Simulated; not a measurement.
# The (311) face of fcc Al (9-atom slab): surface electronic structure

Wanted: the bands by layer, the work function or ionisation potential, and valence spectra of the (311) face of fcc Al (9-atom slab).

Main program and level: unnamed code; DFT, PBEsol, plane-wave PAW, default files, scalar-relativistic.

### Step 1. The starting structure

The structure is cubic, space group Fm-3m (No. 225). Conventional cell: a = 4.050 Å, b = 4.050 Å, c = 4.050 Å, α = 90.00°, β = 90.00°, γ = 90.00°. Nearest to Al lie 12 Al at 2.86 Å.

### Step 2. The crystal that the slab is cut from

The crystal itself, as given and without relaxation, is the reference for what the surface changes.

input.yaml

```yaml
crystal:
  lattice:
    - [0.0, 2.024805, 2.024805]
    - [2.024805, 0.0, 2.024805]
    - [2.024805, 2.024805, 0.0]
  atoms:
    - { symbol: Al, position: [0.0, 0.0, 0.0] }
kpoints:
  mp_grid: { grid: [16, 16, 16] }
scf:
  occupations: { method: fermi_dirac, width: 0.05 }
  n_extra_bands: 12
hamiltonian:
  xc: pbesol
  pseudopotentials: { kind: paw }
output:
  forces: true
  stress: true
  efg: { contact_densities: true }
  dos:
    projected: true
    de: 0.05
    e_range: [-30, 12]
    nscf_kmesh: { grid: [24, 24, 24] }
```

On the command line:

```sh
$ dft run input.yaml --threads 2 --pin off --max-ram 4096MiB --backend cpu --events-out ev --progress --plain --runs-dir out
```

Numbers of over 12 decimals in the logs are rounded to 6 here.

The program printed:

```text
scf.n_extra_bands = 12 over 2 filled bands (N_el = 3.0): the run solves 14 bands
Engine: dft, aarch64-unknown-linux-gnu
Pseudopotentials: kind: paw
Pseudopotential: Al, paw, valence charge 3, recommended cutoff 420 eV (normal), Al.paw
Functional definition: PBEsol
  exchange = pbesol_x
  correlation = pbesol_c
Crystal: 1 atoms, lattice volume = 16.603 Å³
Basis set: ecut = 420 eV, 331 PW (Γ), exchange–correlation on 40×40×40 points (8 copies of the dense FFT grid, shifted against one another)
Bands: 14, of which v1, the nominal top of the filled ones, is band 2 counted from 1 (1 counted from 0)
Symmetry: 48 space group operations
Space group: Fm-3m (ITA 225), of the structure as read, at distance tolerance 2.6e-5 Å
k-points: 145 of 4096
Non-local potential: Al, projectors of the file, l = 0: 2, l = 1: 2, l = 2: 1
PAW form: soft (Blöchl's): semilocal exchange-correlation on the pseudo side does not see the compensation charge
PAW frozen core: Al, regenerated for the run's functional, and the local potential with it (the file was generated under x = pbe(κ = 0.804, μ = 0.219515), c = pbe(β = 0.066725))
PAW one-centre angular grid: Al, 110 points (default); XC on 64 Gauss nodes
Initial density: superposition of atomic densities (neutral atoms: chi_scale 0, normalization atom), corrected by the library's trained network
Initial wavefunctions: pseudopotential atomic-orbital guess
Functional: x = pbesol(κ = 0.804, μ = 0.123457), c = pbesol(β = 0.046)
SCF iter   1: F=—  HF=-524.552233 eV  |F-HF|=—  |Δ(HF+E_count)|=         —  Δρ=7.04e-4  dr2=3.82e-5  ethr=1.77e-3  ⟨swp⟩=4.7  Hψ=11958  notcnv=0  defer=260
preconditioner: auto → none  [metal: Δε(μ)=0.104 eV  Ē_g=24.935 eV  σ=0.050 eV  W_gap=0.46  n_scr=0 (ndim 8)  ℏωp=15.8 eV  f_vac=0.000  D(μ)=0.27/eV (n_scr^D=0)]
SCF iter   2: F=—  HF=-524.552253 eV  |F-HF|=—  |Δ(HF+E_count)|=   2.01e-5  Δρ=3.41e-4  dr2=8.13e-6  ethr=1.27e-6  ⟨swp⟩=1.7  Hψ=3308  notcnv=0  defer=464
iter 3 did not close the SCF: its close was put off for the readings that it lacked (scf_convergence_deferred on its scf_iter line)
SCF iter   3: F=-524.552259 eV  HF=-524.552259 eV  |F-HF|=1.39e-8  |Δ(HF+E_count)|=   5.43e-6  Δρ=1.76e-5  dr2=4.26e-8  ethr=2.71e-7  ⟨swp⟩=1.0  Hψ=1240  notcnv=0  defer=464
iter 4 did not close the SCF: its close was put off for the readings that it lacked (scf_convergence_deferred on its scf_iter line)
SCF iter   4: F=-524.552259 eV  HF=-524.552259 eV  |F-HF|=2.40e-9  |Δ(HF+E_count)|=   7.52e-9  Δρ=5.52e-6  dr2=4.88e-9  ethr=1.42e-9  ⟨swp⟩=1.0  Hψ=1241  notcnv=0  defer=464
iter 5 did not close the SCF: its close was put off for the readings that it lacked (scf_convergence_deferred on its scf_iter line)
SCF iter   5: F=-524.552259 eV  HF=-524.552259 eV  |F-HF|=2.73e-12  |Δ(HF+E_count)|=   2.19e-9  Δρ=2.46e-7  dr2=8.79e-12  ethr=1.63e-10  ⟨swp⟩=1.2  Hψ=1266  notcnv=0  defer=464
SCF iter   6: F=-524.552259 eV  HF=-524.552259 eV  |F-HF|=0.00e0  |Δ(HF+E_count)|=  2.61e-12  Δρ=5.97e-8  dr2=5.61e-13  ethr=1.00e-12  ⟨swp⟩=5.8  Hψ=9340  notcnv=0
SCF 1 converged in 6 iterations: F = -524.552259 eV  dr2 = 5.61e-13
  greatest PAW one-centre occupation: 0.449 electrons in one spin orbital (limit 2), on the Al atom at site 0 (counted from 0), in its partial waves of l = 0
NSCF: frozen V_eff on 413 k-points
SCF converged after 6 iterations
Free energy (F): -524.552259 eV
Harris-Foulkes:  -524.552259 eV  (|F-HF|=0.00e0)
Internal energy: -524.549866 eV  (E = F + TS)
E sigma→0 (E₀):  -524.551062 eV
Entropy (-TS):   -0.002393 eV (-2.393 meV/atom)
Fermi energy:    7.856174 eV
--- Per-component energies (eV) ---
  E_band       = 10.247773
  E_kinetic    = 22.717858
  E_local      = 9.669282  (includes V_loc(G=0)·N_el)
  E_nonlocal   = 10.347792
  E_hartree    = 0.101463
  E_xc         = -39.350918
  E_vxc        = -29.091705  (∫ρ·V_xc dr)
  E_paw        = -454.691428  (= ΣΔE_a)
  E_vpaw       = -3.598378  (= ΣTr[D̂ρ^β])
  E_aug_tail   = -0.000003  (compensation charges beyond the density's cutoff)
  E_ewald      = -73.363052
  E_core_change = 0.019139  (= ΣΔE_core)
  E_smearing   = -0.002393  (= −TS)
  E_closure    = 0.000000  (closes the sum)
  Σ components = -524.552259   (vs F -524.552259, Δ=0.00e0)
--- Forces (eV/Å), atoms counted from 1 ---
  atom   1  Al    -0.00000000    -0.00000000     0.00000000
  max |Σ_I F_I| component: 9.24e-33 eV/Å
--- Stress (GPa, compression-positive) ---
       -2.031727      -0.000000      -0.000000
       -0.000000      -2.031727      -0.000000
       -0.000000       0.000000      -2.031727
  P = ⅓ Tr σ = -2.0317 GPa (-20.317 kbar)
--- PAW observables at the nuclei: V_zz in 10²¹ V/m², potentials from the cell's mean, atoms counted from 1 ---
  atom   1  Al V_zz =    -0.000000   η = 0.0000   by run symmetry: forbidden
            electrostatic potential = -1229.358300 V   contact ρ = 10045.443264 e/Å³
--- Band table (eV; the first three rows and the last of 145) ---
  k-point 0: bands = [-3.2594, 20.2993, 20.2993, 20.2993, 21.8139, 21.8139, ... 8 higher]
  k-point 1: bands = [-3.1538, 18.5564, 19.9386, 19.9386, 22.3355, 22.3355, ... 8 higher]
  k-point 2: bands = [-2.8373, 16.0716, 19.3828, 19.3828, 22.4448, 23.3119, ... 8 higher]
  k-point 144: bands = [6.9852, 6.9852, 7.9860, 8.8891, 23.5005, 23.5005, ... 8 higher]
```

It took 2.1 s on 2 threads of Arm Neoverse V2, shared host; peak memory 0.29 GiB; 3.8 s of CPU time.

The column dr2 measures how far the density is from self-consistency, as an energy; F and HF (Harris–Foulkes) agree once it is small.

This step gave:

```
free energy                                    : -524.5523 eV
energy at zero smearing                        : -524.5511 eV
smearing term TS                               : 0.002393 eV
Fermi energy                                   : 7.856 eV
symmetry operations                            : 48
pressure                                       : -2.032 GPa
zero of energy                                 : Fermi level
share of occupied states in no projected shell : 0.0145 of the occupied states in the window
DOS at the Fermi level                         : 0.397 states/eV/cell
```

This run's widths, added to any smearing of the DOS itself: Gaussian 0.2 eV, Lorentzian 0.05 eV plus 0.03 an eV of depth. Intensity against binding energy, zero at the Fermi level; values in % of the maximum within 13 eV:

```csv
binding energy (eV),21.2 eV,100 eV,1486.7 eV,8047.8 eV
-1.0,1.23,1.23,1.22,1.22
-0.5,2.29,2.30,2.29,2.29
0.0,50.6,48.6,50.9,51.5
0.5,88.9,91.4,88.5,87.6
1.0,99.0,98.2,99.0,99.2
1.5,83.5,86.9,82.9,81.7
2.0,83.0,87.5,82.2,80.7
2.5,86.3,92.1,85.3,83.4
3.0,89.3,93.9,88.5,86.9
3.5,85.9,86.7,85.8,85.4
4.0,77.4,80.2,76.9,76.0
4.5,74.2,79.0,73.3,71.7
5.0,75.8,77.0,75.6,75.2
5.5,73.0,72.4,73.1,73.2
6.0,69.9,68.7,70.0,70.3
6.5,66.3,64.8,66.5,66.8
7.0,62.5,60.8,62.8,63.2
7.5,58.8,56.7,59.1,59.7
8.0,55.1,52.4,55.5,56.3
8.5,51.5,47.9,52.0,53.1
9.0,47.9,43.0,48.7,50.2
9.5,44.2,37.6,45.3,47.3
10.0,39.9,31.4,41.2,43.8
10.5,33.1,23.4,34.6,37.6
11.0,16.7,10.8,17.6,19.4
11.5,-,3.00,4.30,4.65
12.0,-,1.60,2.12,2.25
12.5,-,1.08,1.37,1.44
```

Maxima picked by a test of local sharpness, so broad peaks and shoulders can be missing; peaks within 0.45 eV of a curve's cut are left out. Valence peaks, by row:

```csv
photon energy (eV),binding energy (eV),height (% of the maximum within 13 eV),main shell,its share (%)
21.2,4.8,76.87,Al 3s,77.89
21.2,2.85,89.72,Al 3s,76.88
21.2,0.9,100,Al 3s,79.47
21.2,0.2,88.37,Al 3s,79.66
100,4.7,80.01,Al 3p,62.33
100,2.85,94.87,Al 3p,63.05
100,0.85,100,Al 3p,59.84
1487,4.8,76.41,Al 3s,84.45
1487,2.85,88.84,Al 3s,83.68
1487,0.9,100,Al 3s,85.65
1487,0.2,88.43,Al 3s,85.79
8048,4.85,75.57,Al 3s,97.57
8048,0.9,100,Al 3s,97.76
8048,0.2,88.56,Al 3s,97.78
```

Recipe: projected DOS times atomic cross section and asymmetry factor (linear light, 0° from the polarisation), occupied states only, Fermi edge at 20 K, a Lorentzian width of 0.05 eV growing by 0.03 eV per eV of binding energy, and a resolution of 0.2 eV. Curves are cut 10 eV under the photon energy, above any shell that the free atom's threshold puts out of reach, or at the lower edge of the window: 11.2 eV at 21.2 eV, 12.6 eV at 100 eV, 12.6 eV at 1486.7 eV and 12.6 eV at 8047.8 eV. Matrix elements of the solid and inelastic losses aren't modelled, nor non-dipole terms, which matter above 3 keV.

How the area divides among the shells (%):

```csv
shell,21.2 eV,100 eV,1486.7 eV,8047.8 eV
Al 3s,80.0,41.3,86.0,97.8
Al 3p,20.0,58.7,14.0,2.2
```

At the Fermi level the DOS is 0.40 states/eV a cell, and on the broadened curves Al 3p holds 63 % of the total there.

### Step 3. Relaxation

System of this step: Al. The cell holds 9 atoms: 9 Al. Its edges and angles: a = 2.864 Å, b = 6.403 Å, c = 25.768 Å, α = 90.0°, β = 90.0°, γ = 132.1°. It derives from Al. How the cell was made: stoichiometric; both faces alike. Regions: L1, 1 atom (1 Al); L2, 1 atom (1 Al); L3, 1 atom (1 Al); mid, 3 atoms (3 Al); rest, 3 atoms (3 Al). Vacuum lies along c.

The cut or typed positions aren't at rest, and spectra shift with geometry, so the relaxation comes first. 3 atoms are held to stand for the bulk.

input.yaml

```yaml
crystal:
  lattice:
    - [2.8635066922, 0.0, 0.0]
    - [-4.2952600382, 4.7485886413, 0.0]
    - [0.0, 0.0, 25.7680268489]
  atoms:
    - { symbol: Al, position: [0.636363636, 0.757575758, 0.689537734] }
    - { symbol: Al, position: [0.454545455, 0.303030303, 0.642153301] }
    - { symbol: Al, position: [0.272727273, 0.848484848, 0.594768867] }
    - { symbol: Al, position: [0.090909091, 0.393939394, 0.547384434] }
    - { symbol: Al, position: [0.909090909, 0.939393939, 0.5] }
    - { symbol: Al, position: [0.727272727, 0.484848485, 0.452615566] }
    - { symbol: Al, position: [0.545454545, 0.03030303, 0.405231133] }
    - { symbol: Al, position: [0.363636364, 0.575757576, 0.357846699] }
    - { symbol: Al, position: [0.181818182, 0.121212121, 0.310462266] }
kpoints:
  mp_grid: { grid: [14, 14, 1] }
scf:
  occupations: { method: fermi_dirac, width: 0.05 }
  n_extra_bands: 9
hamiltonian:
  xc: pbesol
  pseudopotentials: { kind: paw }
output:
  forces: true
  write_potential: true
  volumetric_format: []
relax:
  f_tol: 0.03
  max_steps: 45
  constraints: [{ sites: [3, 4, 5] }]
```

The program printed:

```text
[...]
Crystal: 9 atoms, lattice volume = 350.384 Å³
Basis set: ecut = 420 eV, 6861 PW (Γ), exchange–correlation on 40×90×360 points (8 copies of the dense FFT grid, shifted against one another)
Bands: 23, of which v1, the nominal top of the filled ones, is band 14 counted from 1 (13 counted from 0)
Symmetry: 4 space group operations
[...]
k-points: 57 of 196
[...]
SCF iter   1: F=—  HF=-4718.954911 eV  |F-HF|=—  |Δ(HF+E_count)|=         —  Δρ=1.04e-3  dr2=8.47e-3  ethr=1.77e-3  ⟨swp⟩=10.2  Hψ=9292  notcnv=0  defer=15
[...]
SCF iter   6: F=-4718.955637 eV  HF=-4718.955637 eV  |F-HF|=8.06e-9  |Δ(HF+E_count)|=   1.19e-7  Δρ=8.87e-7  dr2=2.51e-8  ethr=1.56e-9  ⟨swp⟩=8.8  Hψ=9253  notcnv=0
SCF 1 converged in 6 iterations: F = -4718.955637 eV  dr2 = 2.51e-8
[...]
relax step   1: F+E_penalty+E_count = -4718.95563693 eV  Δ(F+E_penalty+E_count) = +0.000e0 eV  max|allowed force component| = 1.799e-1 eV/Å  Δτ_max = 0.0000 Å  (6 SCF iters, dr2 threshold 2.25e-5 eV, accepted)
[...]
iter 1 solved again at ethr=2.74e-5 eV; its pass at ethr=3.10e-3 eV (dr2=7.40e-3 eV) is discarded
[...]
SCF iter   5: F=-4718.976175 eV  HF=-4718.976175 eV  |F-HF|=5.53e-8  |Δ(HF+E_count)|=   4.30e-7  Δρ=4.01e-6  dr2=1.03e-7  ethr=7.49e-9  ⟨swp⟩=11.6  Hψ=9596  notcnv=0
SCF 2 converged in 5 iterations: F = -4718.976175 eV  dr2 = 1.03e-7
[...]
relax step   2: F+E_penalty+E_count = -4718.97617510 eV  Δ(F+E_penalty+E_count) = -2.054e-2 eV  max|allowed force component| = 4.226e-2 eV/Å  Δτ_max = 0.0736 Å  (5 SCF iters, dr2 threshold 2.02e-6 eV, accepted)
SCF iter   1: F=—  HF=-4718.978362 eV  |F-HF|=—  |Δ(HF+E_count)|=         —  Δρ=5.38e-4  dr2=5.21e-3  ethr=4.51e-5  ⟨swp⟩=3.2  Hψ=3745  notcnv=0  defer=119
[...]
SCF iter   5: F=-4718.977595 eV  HF=-4718.977595 eV  |F-HF|=3.83e-8  |Δ(HF+E_count)|=   2.18e-7  Δρ=2.42e-6  dr2=4.22e-8  ethr=3.70e-10  ⟨swp⟩=11.1  Hψ=9340  notcnv=0
SCF 3 converged in 5 iterations: F = -4718.977595 eV  dr2 = 4.22e-8
relax step   3: F+E_penalty+E_count = -4718.97759496 eV  Δ(F+E_penalty+E_count) = -1.420e-3 eV  max|allowed force component| = 9.150e-3 eV/Å  Δτ_max = 0.0263 Å  (5 SCF iters, accepted)
NSCF: frozen V_eff on 57 k-points
the band table was solved once a step of the walk had ended and its energy, with any forces and stress, was formed, with the checks that follow a solve (11887 applications of the Hamiltonian). They found nothing against the state; the energy, forces and stress were not computed again (output.eigenvalues in the input reference)
WARN: The output density's exchange-correlation potential varies sharply where the density is thin. Do not read a vacuum level from v_tot or v_xc, or from such a field of the output density. On a cell that repeats whose density bears no net charge and no dipole along the vacuum's axis use v_es (v_loc + v_h of the components); under efield.dipole_correction with no amplitude use v_es + v_field, which holds any externa [...]
SCF converged after 5 iterations
Free energy (F): -4718.977595 eV
[...]
Internal energy: -4718.944556 eV  (E = F + TS)
E sigma→0 (E₀):  -4718.961076 eV
Entropy (-TS):   -0.033039 eV (-3.671 meV/atom)
Fermi energy:    0.872449 eV
[...]
--- Forces (eV/Å), atoms counted from 1 ---
  atom   1  Al     0.00000000     0.00532523    -0.00704746
  atom   2  Al     0.00000000     0.00062375    -0.00914958
  atom   3  Al    -0.00000000    -0.00595157     0.00580803
  atom   4  Al    -0.00000000    -0.00986694     0.04368596
  atom   5  Al     0.00000000     0.00000000     0.00000000
  atom   6  Al     0.00000000     0.00986694    -0.04368596
  atom   7  Al     0.00000000     0.00595157    -0.00580803
  atom   8  Al    -0.00000000    -0.00062375     0.00914958
  atom   9  Al    -0.00000000    -0.00532523     0.00704746
  max |Σ_I F_I| component: 3.47e-18 eV/Å
--- Band table (eV; the first three rows and the last of 57) ---
  k-point 0: bands = [... 10 lower, -1.5034, -1.1395, -0.0436, 0.1147, 0.4705, 1.8804, 2.4014, 3.1174, ... 5 higher]
  k-point 1: bands = [... 10 lower, -1.6864, -0.6584, -0.3693, 0.0163, 1.1238, 1.4814, 2.5354, 3.4393, ... 5 higher]
  k-point 2: bands = [... 10 lower, -1.3672, -0.7150, -0.0165, 0.3945, 0.9907, 1.8955, 2.7527, 3.1317, ... 5 higher]
  k-point 56: bands = [... 10 lower, -0.4928, -0.2788, 0.2110, 0.6310, 1.1247, 1.4116, 1.6359, 2.0359, ... 5 higher]
--- Relaxed structure (3 steps of the walk, 3 accepted, 0 SCFs on fresh bases) ---
  F+E_penalty+E_count = -4718.97759496 eV   max|allowed force component| = 9.150e-3 eV/Å
  atoms:
    - { symbol: Al, position: [0.640408, 0.760272, 0.686969] }
    - { symbol: Al, position: [0.455972, 0.303981, 0.644281] }
    - { symbol: Al, position: [0.273052, 0.848701, 0.593248] }
    - { symbol: Al, position: [0.090909, 0.393939, 0.547384] }
    - { symbol: Al, position: [0.909091, 0.939394, 0.500000] }
    - { symbol: Al, position: [0.727273, 0.484848, 0.452616] }
    - { symbol: Al, position: [0.545130, 0.030087, 0.406752] }
    - { symbol: Al, position: [0.362210, 0.574807, 0.355719] }
    - { symbol: Al, position: [0.177774, 0.118516, 0.313031] }
```

It took 35 s on 2 threads; peak memory 0.76 GiB.

Step by step:

```csv
step,energy less that of the first step (eV),largest force component (eV/Å)
1,0.0000,0.1799
2,-0.0205,0.0423
3,-0.0220,0.0092
```

The run keeps the 4 symmetry operations that it works with, so distortions that break them were not tested.

The atoms that moved most (Å):

```csv
atom,dx,dy,dz,length
Al9,0.000,-0.013,0.066,0.067
Al1,0.000,0.013,-0.066,0.067
Al8,0.000,-0.005,-0.055,0.055
Al2,0.000,0.005,0.055,0.055
Al3,0.000,0.001,-0.039,0.039
Al7,0.000,-0.001,0.039,0.039
```

Final coordinates:

```cif
data_structure
_symmetry_space_group_name_H-M 'P 1'
_symmetry_Int_Tables_number 1
_cell_length_a 2.8635
_cell_length_b 6.4030
_cell_length_c 25.7680
_cell_angle_alpha 90.000
_cell_angle_beta 90.000
_cell_angle_gamma 132.130
_cell_volume 350.38
loop_
_atom_site_label
_atom_site_type_symbol
_atom_site_fract_x
_atom_site_fract_y
_atom_site_fract_z
_atom_site_occupancy
Al1 Al 0.64041 0.76027 0.68697 1
Al2 Al 0.45597 0.30398 0.64428 1
Al3 Al 0.27305 0.84870 0.59325 1
Al4 Al 0.09091 0.39394 0.54738 1
Al5 Al 0.90909 0.93939 0.50000 1
Al6 Al 0.72727 0.48485 0.45262 1
Al7 Al 0.54513 0.03009 0.40675 1
Al8 Al 0.36221 0.57481 0.35572 1
Al9 Al 0.17777 0.11852 0.31303 1
```

This step gave:

```yaml
free_energy: -4718.9776 eV
energy_at_zero_smearing: -4718.9611 eV
smearing_term_ts: 0.03304 eV
fermi_energy: 0.8724 eV
symmetry_operations: 4
work_function_upper_face: 4.360 eV
work_function_lower_face: 4.360 eV
```

The relaxation ends 2.4 meV an atom lower, with a largest force component of 0.0092 eV/Å on the free atoms.

[end of part 1 of 3]

[Logs are printed without paths, hosts, clocks, repeated set-up lines and the standing remarks that a program may print on its own settings, such as how far it seeks lower states.]

[Hosts, paths, dates, database ids (printed as entryN), source tags and the programs' standing remarks are cut or masked in the printed files.]

[Maps of the electrostatic potential energy from the program leave out the sawtooth potential of an applied field or a dipole correction, so their vacuum need not be flat; work functions include it.]
